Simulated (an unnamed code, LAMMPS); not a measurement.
**Molecular dynamics of amorphous 31Ga2O3-69TiO2 (mol %) (116 atoms)**

How do the atoms of amorphous 31Ga2O3-69TiO2 (mol %) (116 atoms) move, and what local order do they keep?

Main program and level: unnamed code; Kohn-Sham DFT, PBEsol, PAW (set soft_2), plane waves.

## 1. Starting point

The cell holds 116 atoms: 20 Ga, 22 Ti and 74 O. Cell: a = 11.051 Å, b = 11.051 Å, c = 11.051 Å, α = 90.0°, β = 90.0°, γ = 90.0°. 116 atoms (20 Fe, 22 Ti, 74 O) placed at random at 3.92 g/cm³, melted at 5000 K for 10 ps at fixed volume with the Morse and Coulomb pair potential with partial charges (Pedone, Malavasi, Menziani, Cormack and Segre, J. Phys. Chem. B 110, 11780 (2006)). Quenched from 5000 K to 300 K at 20 K/ps and fixed volume, held 10 ps at zero pressure, then minimised at fixed cell. Then Fe was replaced by Ga and the cell scaled by 1.006 (the potential has no terms for the new elements, so the cell is a start for a DFT relaxation).

What the set-up can't give: The quench rate of 20 K/ps is many orders above laboratory rates, so the cell is likely richer in defects and strain than a real sample. The starting topology of bonds comes from the classical model. Sampling is at Γ alone, for a cell whose shortest periodic width is 11 Å.

## 2. The classical run that made the cell

A classical potential supplies the starting structure, since it reaches far longer times than DFT.

This step: classical MD, Morse and Coulomb pair potential with partial charges (Pedone, Malavasi, Menziani, Cormack and Segre, J. Phys. Chem. B 110, 11780 (2006)) (LAMMPS 22 Jul 2025 - Update 4).

in.lmp reads:

```
# melt-quench of Fe20Ti22O74
units metal
atom_style charge
boundary p p p
region box block 0 11.2390 0 11.2390 0 11.2390
create_box 3 box
mass 1 55.8450   # Fe
mass 2 47.8670   # Ti
mass 3 15.9990   # O
create_atoms 1 random 20 696385 NULL overlap 1.5 maxtry 2000
create_atoms 2 random 22 696392 NULL overlap 1.5 maxtry 2000
create_atoms 3 random 74 696399 NULL overlap 1.5 maxtry 2000
pair_style hybrid/overlay pedone 5.5 coul/long 8.0
pair_coeff * * coul/long
pair_coeff 1 3 pedone 0.418981 1.620376 2.382183 2   # Fe-O
pair_coeff 2 3 pedone 0.024235 2.254703 2.708943 1   # Ti-O
pair_coeff 3 3 pedone 0.042395 1.379316 3.618701 22   # O-O
set type 1 charge 1.8
set type 2 charge 2.4
set type 3 charge -1.2
kspace_style pppm 1.0e-4
neigh_modify delay 0 every 1 check yes
thermo_style custom step time temp pe press density
thermo_modify norm yes
timestep 0.002
thermo 100
min_style cg
minimize 1e-4 1e-4 200 2000
reset_timestep 0
velocity all create 5000 696386 mom yes dist gaussian
fix lim all nve/limit 0.05
fix lan all langevin 5000 5000 0.2 696387 zero yes
thermo 500
run 1000 post no
# [... 10 lines left out ...]
thermo 1666
fix md all npt temp 300 300 0.2 iso 0 0 2
run 5000 post no
unfix md
thermo 100
min_style cg
minimize 0 1e-3 2000 20000
write_dump all custom glass.dump id type xs ys zs modify sort id
```

On the command line:

```sh
> lmp -in in.lmp -log none -nocite
```

Numbers of over 12 decimals in the logs are rounded to 6 here.

What it wrote:

```text
LAMMPS (22 Jul 2025 - Update 4)
Created orthogonal box = (0 0 0) to (11.239 11.239 11.239)
Created 20 atoms
Created 22 atoms
Created 74 atoms
PPPM initialization ...
  G vector (1/distance) = 0.37949068
  grid = 12 12 12
  estimated relative force accuracy = 7.2678199e-05
   Step          Time           Temp          PotEng         Press         Density
         0   0              0             -0.68651566     889263.54      3.9229806
        69   0.138          0             -14.42752      -47063.587      3.9229806
Loop on 1 MPI rank(s) for 69 steps with 116 atoms
Minimization stats:
  Stopping criterion = energy tolerance
  Energy initial, next-to-last, final =
    -0.686515656365318  -14.4260790963609  -14.4275198563868
  Force two-norm initial, final = 370.69152 2.2303891
  Iterations, force evaluations = 69 81
   Step          Time           Temp          PotEng         Press         Density
         0   0              5000          -14.42752       8856.5936      3.9229806
       500   1              2113.002      -14.117502      12382.52       3.9229806
      1000   2              2294.3381     -14.137841      17860.591      3.9229806
Loop on 1 MPI rank(s) for 1000 steps with 116 atoms
   Step          Time           Temp          PotEng         Press         Density
[... 2 lines left out ...]
      2499   4.998          5136.4394     -13.796945      90643.966      3.9229806
      3332   6.664          4397.4147     -13.665523      90237.373      3.9229806
      4165   8.33           5104.0434     -13.713729      61646.825      3.9229806
      4998   9.996          5711.9279     -13.786888      71218.744      3.9229806
      5831   11.662         4517.5805     -13.737058      117796.49      3.9229806
[... 1 line left out ...]
Loop on 1 MPI rank(s) for 5000 steps with 116 atoms
   Step          Time           Temp          PotEng         Press         Density
[... 12 lines left out ...]
Loop on 1 MPI rank(s) for 117500 steps with 116 atoms
   Step          Time           Temp          PotEng         Press         Density
[... 3 lines left out ...]
    128282   256.564        302.83859     -14.521305      6818.6125      4.2249557
    128500   257            301.07434     -14.514704      8080.7983      4.2017055
Loop on 1 MPI rank(s) for 5000 steps with 116 atoms
   Step          Time           Temp          PotEng         Press         Density
    128500   257            301.07434     -14.514701      8083.9358      4.2017055
    128517   257.034        301.07434     -14.558474      714.70379      4.2017055
Loop on 1 MPI rank(s) for 17 steps with 116 atoms
Minimization stats:
  Stopping criterion = linesearch alpha is zero
  Energy initial, next-to-last, final =
     -14.5147005899338  -14.5584740096757  -14.5584740096757
  Force two-norm initial, final = 14.281136 0.46940503
  Iterations, force evaluations = 17 67
```

## 3. Single point at the start

The forces at the start show how far the geometry lies from a minimum of this functional.

input.yaml reads:

```yaml
crystal:
  lattice:
    - [11.05068, 0.0, 0.0]
    - [0.0, 11.05068, 0.0]
    - [0.0, 0.0, 11.05068]
  atoms:
    - { symbol: Ga, position: [0.62558, 0.40439, 0.73708] }
    - { symbol: Ga, position: [0.11193, 0.95536, 0.53572] }
    - { symbol: Ga, position: [0.31097, 0.44895, 0.35161] }
    - { symbol: Ga, position: [0.40888, 0.91562, 0.16247] }
    - { symbol: Ga, position: [0.3528, 0.53046, 0.64656] }
    - { symbol: Ga, position: [0.86935, 0.54395, 0.61764] }
    - { symbol: Ga, position: [0.70329, 0.49813, 0.03416] }
    - { symbol: Ga, position: [0.59222, 0.18083, 0.90775] }
    - { symbol: Ga, position: [0.91283, 0.77739, 0.43555] }
    - { symbol: Ga, position: [0.89212, 0.35022, 0.14074] }
    - { symbol: Ga, position: [0.15659, 0.80404, 0.00591] }
    - { symbol: Ga, position: [0.57326, 0.0639, 0.64242] }
    - { symbol: Ga, position: [0.57837, 0.60761, 0.51659] }
    - { symbol: Ga, position: [0.07965, 0.56014, 0.46253] }
    - { symbol: Ga, position: [0.96773, 0.58907, 0.93434] }
    - { symbol: Ga, position: [0.35217, 0.24623, 0.78187] }
    - { symbol: Ga, position: [0.63406, 0.90437, 0.93925] }
    - { symbol: Ga, position: [0.09644, 0.31347, 0.66788] }
    - { symbol: Ga, position: [0.91833, 0.29718, 0.88417] }
    - { symbol: Ga, position: [0.80246, 0.5103, 0.32619] }
    - { symbol: Ti, position: [0.01303, 0.29748, 0.40854] }
    - { symbol: Ti, position: [0.80432, 0.22145, 0.64244] }
    - { symbol: Ti, position: [0.84779, 0.04067, 0.04045] }
    - { symbol: Ti, position: [0.64298, 0.20161, 0.18236] }
    - { symbol: Ti, position: [0.21812, 0.75745, 0.29631] }
    - { symbol: Ti, position: [0.36949, 0.96784, 0.87116] }
    - { symbol: Ti, position: [0.1231, 0.48617, 0.16551] }
    - { symbol: Ti, position: [0.30111, 0.1782, 0.5176] }
    - { symbol: Ti, position: [0.87343, 0.06437, 0.36619] }
    - { symbol: Ti, position: [0.85879, 0.92912, 0.72158] }
    - { symbol: Ti, position: [0.6031, 0.89869, 0.38508] }
    - { symbol: Ti, position: [0.1142, 0.72094, 0.70935] }
    - { symbol: Ti, position: [0.08948, 0.15232, 0.12427] }
    - { symbol: Ti, position: [0.54594, 0.62281, 0.23576] }
    - { symbol: Ti, position: [0.37186, 0.83889, 0.56671] }
    - { symbol: Ti, position: [0.85708, 0.75072, 0.12611] }
    - { symbol: Ti, position: [0.21774, 0.47126, 0.86231] }
    - { symbol: Ti, position: [0.56, 0.33681, 0.46485] }
    - { symbol: Ti, position: [0.3466, 0.26157, 0.07344] }
    - { symbol: Ti, position: [0.08688, 0.06041, 0.82365] }
    - { symbol: Ti, position: [0.71964, 0.66763, 0.81384] }
    - { symbol: Ti, position: [0.44889, 0.6392, 0.94979] }
    - { symbol: O, position: [0.98987, 0.95914, 0.42078] }
    - { symbol: O, position: [0.09258, 0.16536, 0.94689] }
    - { symbol: O, position: [0.6587, 0.51227, 0.86599] }
    - { symbol: O, position: [0.24052, 0.85816, 0.17075] }
    - { symbol: O, position: [0.43493, 0.68518, 0.59682] }
    - { symbol: O, position: [0.46219, 0.53665, 0.34396] }
    - { symbol: O, position: [0.30789, 0.3787, 0.1868] }
    - { symbol: O, position: [0.20107, 0.94926, 0.89481] }
    - { symbol: O, position: [0.66746, 0.46548, 0.43322] }
    - { symbol: O, position: [0.46292, 0.93164, 0.00053] }
    - { symbol: O, position: [0.33445, 0.80341, 0.39971] }
    - { symbol: O, position: [0.57307, 0.02818, 0.81242] }
    - { symbol: O, position: [0.76682, 0.05479, 0.66573] }
    - { symbol: O, position: [0.41547, 0.15458, 0.63277] }
    - { symbol: O, position: [0.57298, 0.73169, 0.8966] }
    - { symbol: O, position: [0.50703, 0.22911, 0.08272] }
    - { symbol: O, position: [0.78732, 0.3923, 0.65387] }
    - { symbol: O, position: [0.02557, 0.17086, 0.29078] }
    - { symbol: O, position: [0.48714, 0.76045, 0.17967] }
    - { symbol: O, position: [0.88055, 0.35751, 0.31921] }
    - { symbol: O, position: [0.799, 0.65884, 0.00023] }
    - { symbol: O, position: [0.26094, 0.02452, 0.49021] }
    - { symbol: O, position: [0.71218, 0.34877, 0.12901] }
    - { symbol: O, position: [0.38207, 0.90202, 0.72557] }
    - { symbol: O, position: [0.51626, 0.55362, 0.07458] }
    - { symbol: O, position: [0.07088, 0.32979, 0.12295] }
    - { symbol: O, position: [0.59138, 0.25139, 0.32832] }
    - { symbol: O, position: [0.87406, 0.60031, 0.78594] }
    - { symbol: O, position: [0.38374, 0.30255, 0.44322] }
    - { symbol: O, position: [0.51486, 0.29751, 0.811] }
    - { symbol: O, position: [0.75495, 0.8344, 0.80824] }
    - { symbol: O, position: [0.08575, 0.72852, 0.38545] }
    - { symbol: O, position: [0.95475, 0.53283, 0.18635] }
    - { symbol: O, position: [0.87787, 0.43647, 0.98052] }
    - { symbol: O, position: [0.25219, 0.53374, 0.49775] }
    - { symbol: O, position: [0.02915, 0.63638, 0.60746] }
    [... 32 atom lines left out ...]
    - { symbol: O, position: [0.77726, 0.88523, 0.06314] }
    - { symbol: O, position: [0.88692, 0.20511, 0.03697] }
    - { symbol: O, position: [0.14794, 0.23741, 0.50194] }
    - { symbol: O, position: [0.68181, 0.08517, 0.02059] }
    - { symbol: O, position: [0.05533, 0.75008, 0.8542] }
    - { symbol: O, position: [0.68531, 0.62729, 0.65187] }
kpoints:
  mp_grid: { grid: [1, 1, 1] }
hamiltonian:
  xc: pbesol
scf:
  occupations: { method: fermi_dirac, width: 0.078 }
output:
  forces: true
```

On the command line:

```sh
> dft run input.yaml --threads 4 --pin off --max-ram 8192MiB --backend cpu --events-out ev --progress --plain --runs-dir out
```

What it wrote:

```text
Engine: dft, aarch64-unknown-linux-gnu
Pseudopotentials: kind: paw
Pseudopotential: Ga, paw, valence charge 13, recommended cutoff 420 eV (normal), Ga.paw
Pseudopotential: Ti, paw, valence charge 12, recommended cutoff 420 eV (normal), Ti.paw
Pseudopotential: O, paw, valence charge 6, recommended cutoff 420 eV (normal), O.paw
[... 3 lines on functional and potentials left out ...]
Crystal: 116 atoms, lattice volume = 1349.482 Å³
Basis set: ecut = 420 eV, 26193 PW (Γ), exchange–correlation on 150×150×150 points (8 copies of the dense FFT grid, shifted against one another)
Bands: 600, of which v1, the nominal top of the filled ones, is band 484 counted from 1 (483 counted from 0)
Symmetry: 1 space group operations
Space group: P1 (ITA 1), of the structure as read, at distance tolerance 1.1e-4 Å
k-points: 1
[... 10 lines on functional and potentials left out ...]
Initial density: superposition of atomic densities (neutral atoms: chi_scale 0, normalization atom), corrected by the library's trained network
Initial wavefunctions: pseudopotential atomic-orbital guess
Functional: x = pbesol(κ = 0.804, μ = 0.123457), c = pbesol(β = 0.046)
SCF iter   1: F=—  HF=-170882.179785 eV  |F-HF|=—  |Δ(HF+E_count)|=         —  Δρ=1.62e-2  dr2=2.91e0  ethr=1.77e-3  ⟨swp⟩=5.0  Hψ=2234  notcnv=0  defer=34
preconditioner: auto → Resta (q_TF=auto, 2.581 Å⁻¹)  ε∞=6.3  [insulator: Δε(μ)=2.264 eV  Ē_g=12.403 eV  σ=0.078 eV  W_gap=1.00  n_scr=388 (ndim 8)  ℏωp=28.4 eV  f_vac=0.077  D(μ)=0.00/eV (n_scr^D=0)  ε∞_Penn≈6.3]
SCF iter   2: F=—  HF=-170881.580840 eV  |F-HF|=—  |Δ(HF+E_count)|=   5.99e-1  Δρ=6.45e-3  dr2=5.90e-1  ethr=3.01e-4  ⟨swp⟩=2.0  Hψ=1078  notcnv=0  defer=71
SCF iter   3: F=—  HF=-170881.486575 eV  |F-HF|=—  |Δ(HF+E_count)|=   9.43e-2  Δρ=2.27e-3  dr2=7.13e-2  ethr=6.10e-5  ⟨swp⟩=2.0  Hψ=1001  notcnv=0  defer=37
automatic band count: iteration 3 solves 566 bands in place of 600: the levels show a gap, and the empty bands left out lie too high to hold charge; the band table lists the bands solved (type scf.n_extra_bands for more)
SCF iter   4: F=—  HF=-170881.477691 eV  |F-HF|=—  |Δ(HF+E_count)|=   8.88e-3  Δρ=9.63e-4  dr2=1.41e-2  ethr=7.37e-6  ⟨swp⟩=2.0  Hψ=872  notcnv=0  defer=37
SCF iter   5: F=—  HF=-170881.477164 eV  |F-HF|=—  |Δ(HF+E_count)|=   5.27e-4  Δρ=4.82e-4  dr2=3.83e-3  ethr=1.46e-6  ⟨swp⟩=2.0  Hψ=872  notcnv=0  defer=37
SCF iter   6: F=—  HF=-170881.476966 eV  |F-HF|=—  |Δ(HF+E_count)|=   1.97e-4  Δρ=1.66e-4  dr2=4.76e-4  ethr=3.96e-7  ⟨swp⟩=2.0  Hψ=970  notcnv=0  defer=37
SCF iter   7: F=—  HF=-170881.477025 eV  |F-HF|=—  |Δ(HF+E_count)|=   5.84e-5  Δρ=9.25e-5  dr2=1.43e-4  ethr=4.92e-8  ⟨swp⟩=2.0  Hψ=943  notcnv=0  defer=37
SCF iter   8: F=—  HF=-170881.477033 eV  |F-HF|=—  |Δ(HF+E_count)|=   8.12e-6  Δρ=3.92e-5  dr2=2.72e-5  ethr=1.48e-8  ⟨swp⟩=2.0  Hψ=866  notcnv=0  defer=37
SCF iter   9: F=—  HF=-170881.474147 eV  |F-HF|=—  |Δ(HF+E_count)|=   2.89e-3  Δρ=2.00e-5  dr2=7.18e-6  ethr=2.81e-9  ⟨swp⟩=2.0  Hψ=1035  notcnv=0  defer=37
SCF iter  10: F=—  HF=-170881.474150 eV  |F-HF|=—  |Δ(HF+E_count)|=   3.00e-6  Δρ=1.06e-5  dr2=2.25e-6  ethr=7.42e-10  ⟨swp⟩=2.0  Hψ=867  notcnv=0  defer=37
SCF iter  11: F=—  HF=-170881.474151 eV  |F-HF|=—  |Δ(HF+E_count)|=   1.63e-6  Δρ=9.11e-6  dr2=1.25e-6  ethr=2.32e-10  ⟨swp⟩=2.0  Hψ=974  notcnv=0  defer=37
SCF iter  12: F=—  HF=-170881.474152 eV  |F-HF|=—  |Δ(HF+E_count)|=   9.51e-8  Δρ=3.26e-6  dr2=1.88e-7  ethr=1.29e-10  ⟨swp⟩=2.0  Hψ=974  notcnv=0  defer=37
SCF iter  13: F=-170881.474152 eV  HF=-170881.474152 eV  |F-HF|=6.34e-9  |Δ(HF+E_count)|=   9.51e-8  Δρ=2.02e-6  dr2=7.93e-8  ethr=1.03e-11  ⟨swp⟩=4.0  Hψ=1732  notcnv=0
SCF 1 converged in 13 iterations: F = -170881.474152 eV  dr2 = 7.93e-8
  greatest PAW one-centre occupation: 0.999 electrons in one spin orbital (limit 2), on the Ti atom at site 20 (counted from 0), in its partial waves of l = 0
SCF converged after 13 iterations
Free energy (F): -170881.474152 eV
Harris-Foulkes:  -170881.474152 eV  (|F-HF|=6.34e-9)
Internal energy: -170881.474149 eV  (E = F + TS)
E sigma→0 (E₀):  -170881.474150 eV
Entropy (-TS):   -0.000003 eV (-0.000 meV/atom)
Fermi energy:    8.357508 eV
--- Per-component energies (eV) ---
  E_band       = -6216.780984
  E_kinetic    = 21212.592005
  E_local      = -92720.950732  (includes V_loc(G=0)·N_el)
  E_nonlocal   = 12352.262951
  E_hartree    = 39256.928598
  E_xc         = -8842.499453
  E_vxc        = -10701.476951  (∫ρ·V_xc dr)
  E_paw        = -72903.259934  (= ΣΔE_a)
  E_vpaw       = -14873.225428  (= ΣTr[D̂ρ^β])
  E_aug_tail   = 0.180510  (compensation charges beyond the density's cutoff)
  E_ewald      = -69259.665410
  E_core_change = 22.937316  (= ΣΔE_core)
  E_smearing   = -0.000003  (= −TS)
  E_closure    = -0.000000  (closes the sum)
  Σ components = -170881.474152   (vs F -170881.474152, Δ=0.00e0)
--- Forces (eV/Å), atoms counted from 1 ---
  atom   1  Ga     0.52048852    -0.50829029     0.49371605
  atom   2  Ga     0.21496989     0.15755734     0.85406953
  atom   3  Ga    -0.04896783     0.05007291     0.18041473
  atom   4  Ga     0.90018665    -1.50805247     0.35195087
  atom   5  Ga    -0.51635579    -0.12560077    -0.16715948
  atom   6  Ga    -0.10895739    -0.37799024     0.45095358
  atom   7  Ga    -0.30003143     0.49225982    -0.04639888
  atom   8  Ga     0.95463297    -0.17621481    -0.79927589
  atom   9  Ga     0.28829839     0.23839843    -0.36098797
  atom  10  Ga     0.89176924     0.25306634     0.02268372
  atom  11  Ga     0.62951907    -0.27232437    -0.85953989
  atom  12  Ga    -0.33258126     0.25901800     0.18246439
  atom  13  Ga     0.09801396     0.04456148    -0.13010688
  atom  14  Ga     1.23946997    -0.62378693    -0.18482407
[...]
atom 115  O     -0.54126407    -0.19638325     2.30084582
  atom 116  O      0.43890620    -0.07066498    -0.26658786
  max |Σ_I F_I| component: 1.11e-4 eV/Å
```

It took 28 s on 4 threads of Arm Neoverse V2, shared host; peak memory 2.3 GiB; 1.9 min of CPU time.

In the SCF lines HF is the Harris–Foulkes energy and dr2 the Hartree energy of the density residual, in eV; the loop may stop once dr2 is under the threshold and the program's other checks hold. Hψ counts applications of the Hamiltonian.

Read from the output:

```
free energy            : -170881.4742 eV
free energy per atom   : -1473.1162 eV/atom
SCF cycles             : 13
r.m.s. force component : 0.7307 eV/Å
longest force          : 2.588 eV/Å
Fermi energy           : 8.358 eV
```

The r.m.s. force component of 0.73 eV/Å sets the starting point.

Neighbours are counted within 2.64 Å (O-Ti), 2.50 Å (O-Ga).

Length of the force by element and coordination:

| element | coordination | atoms | mean length of the force (eV/Å) | spread | least | most |
| --- | --- | --- | --- | --- | --- | --- |
| Ga | all | 20 | 0.726 | 0.408 | 0.169 | 1.79 |
| Ga | 4 | 2 | 1.34 | 0.448 | 0.895 | 1.79 |
| Ga | 5 | 6 | 0.740 | 0.230 | 0.459 | 1.10 |
| Ga | 6 | 12 | 0.616 | 0.377 | 0.169 | 1.40 |
| O | all | 74 | 1.16 | 0.647 | 0.142 | 2.59 |
| O | 2 | 12 | 0.899 | 0.476 | 0.423 | 2.02 |
| O | 3 | 48 | 1.25 | 0.667 | 0.142 | 2.58 |
| O | 4 | 14 | 1.11 | 0.636 | 0.293 | 2.59 |
| Ti | all | 22 | 1.25 | 0.529 | 0.460 | 2.43 |
| Ti | 4 | 5 | 0.963 | 0.35 | 0.677 | 1.61 |
| Ti | 5 | 8 | 1.26 | 0.520 | 0.460 | 2.14 |
| Ti | 6 | 9 | 1.40 | 0.554 | 0.637 | 2.43 |

[end of part 1 of 3]

[Logs are printed without paths, hosts, clocks, repeated set-up lines and the standing remarks that a program may print on its own settings, such as how far it seeks lower states.]

[Hosts, paths, dates, database ids (printed as entryN), source tags and the programs' standing remarks are cut or masked in the printed files.]
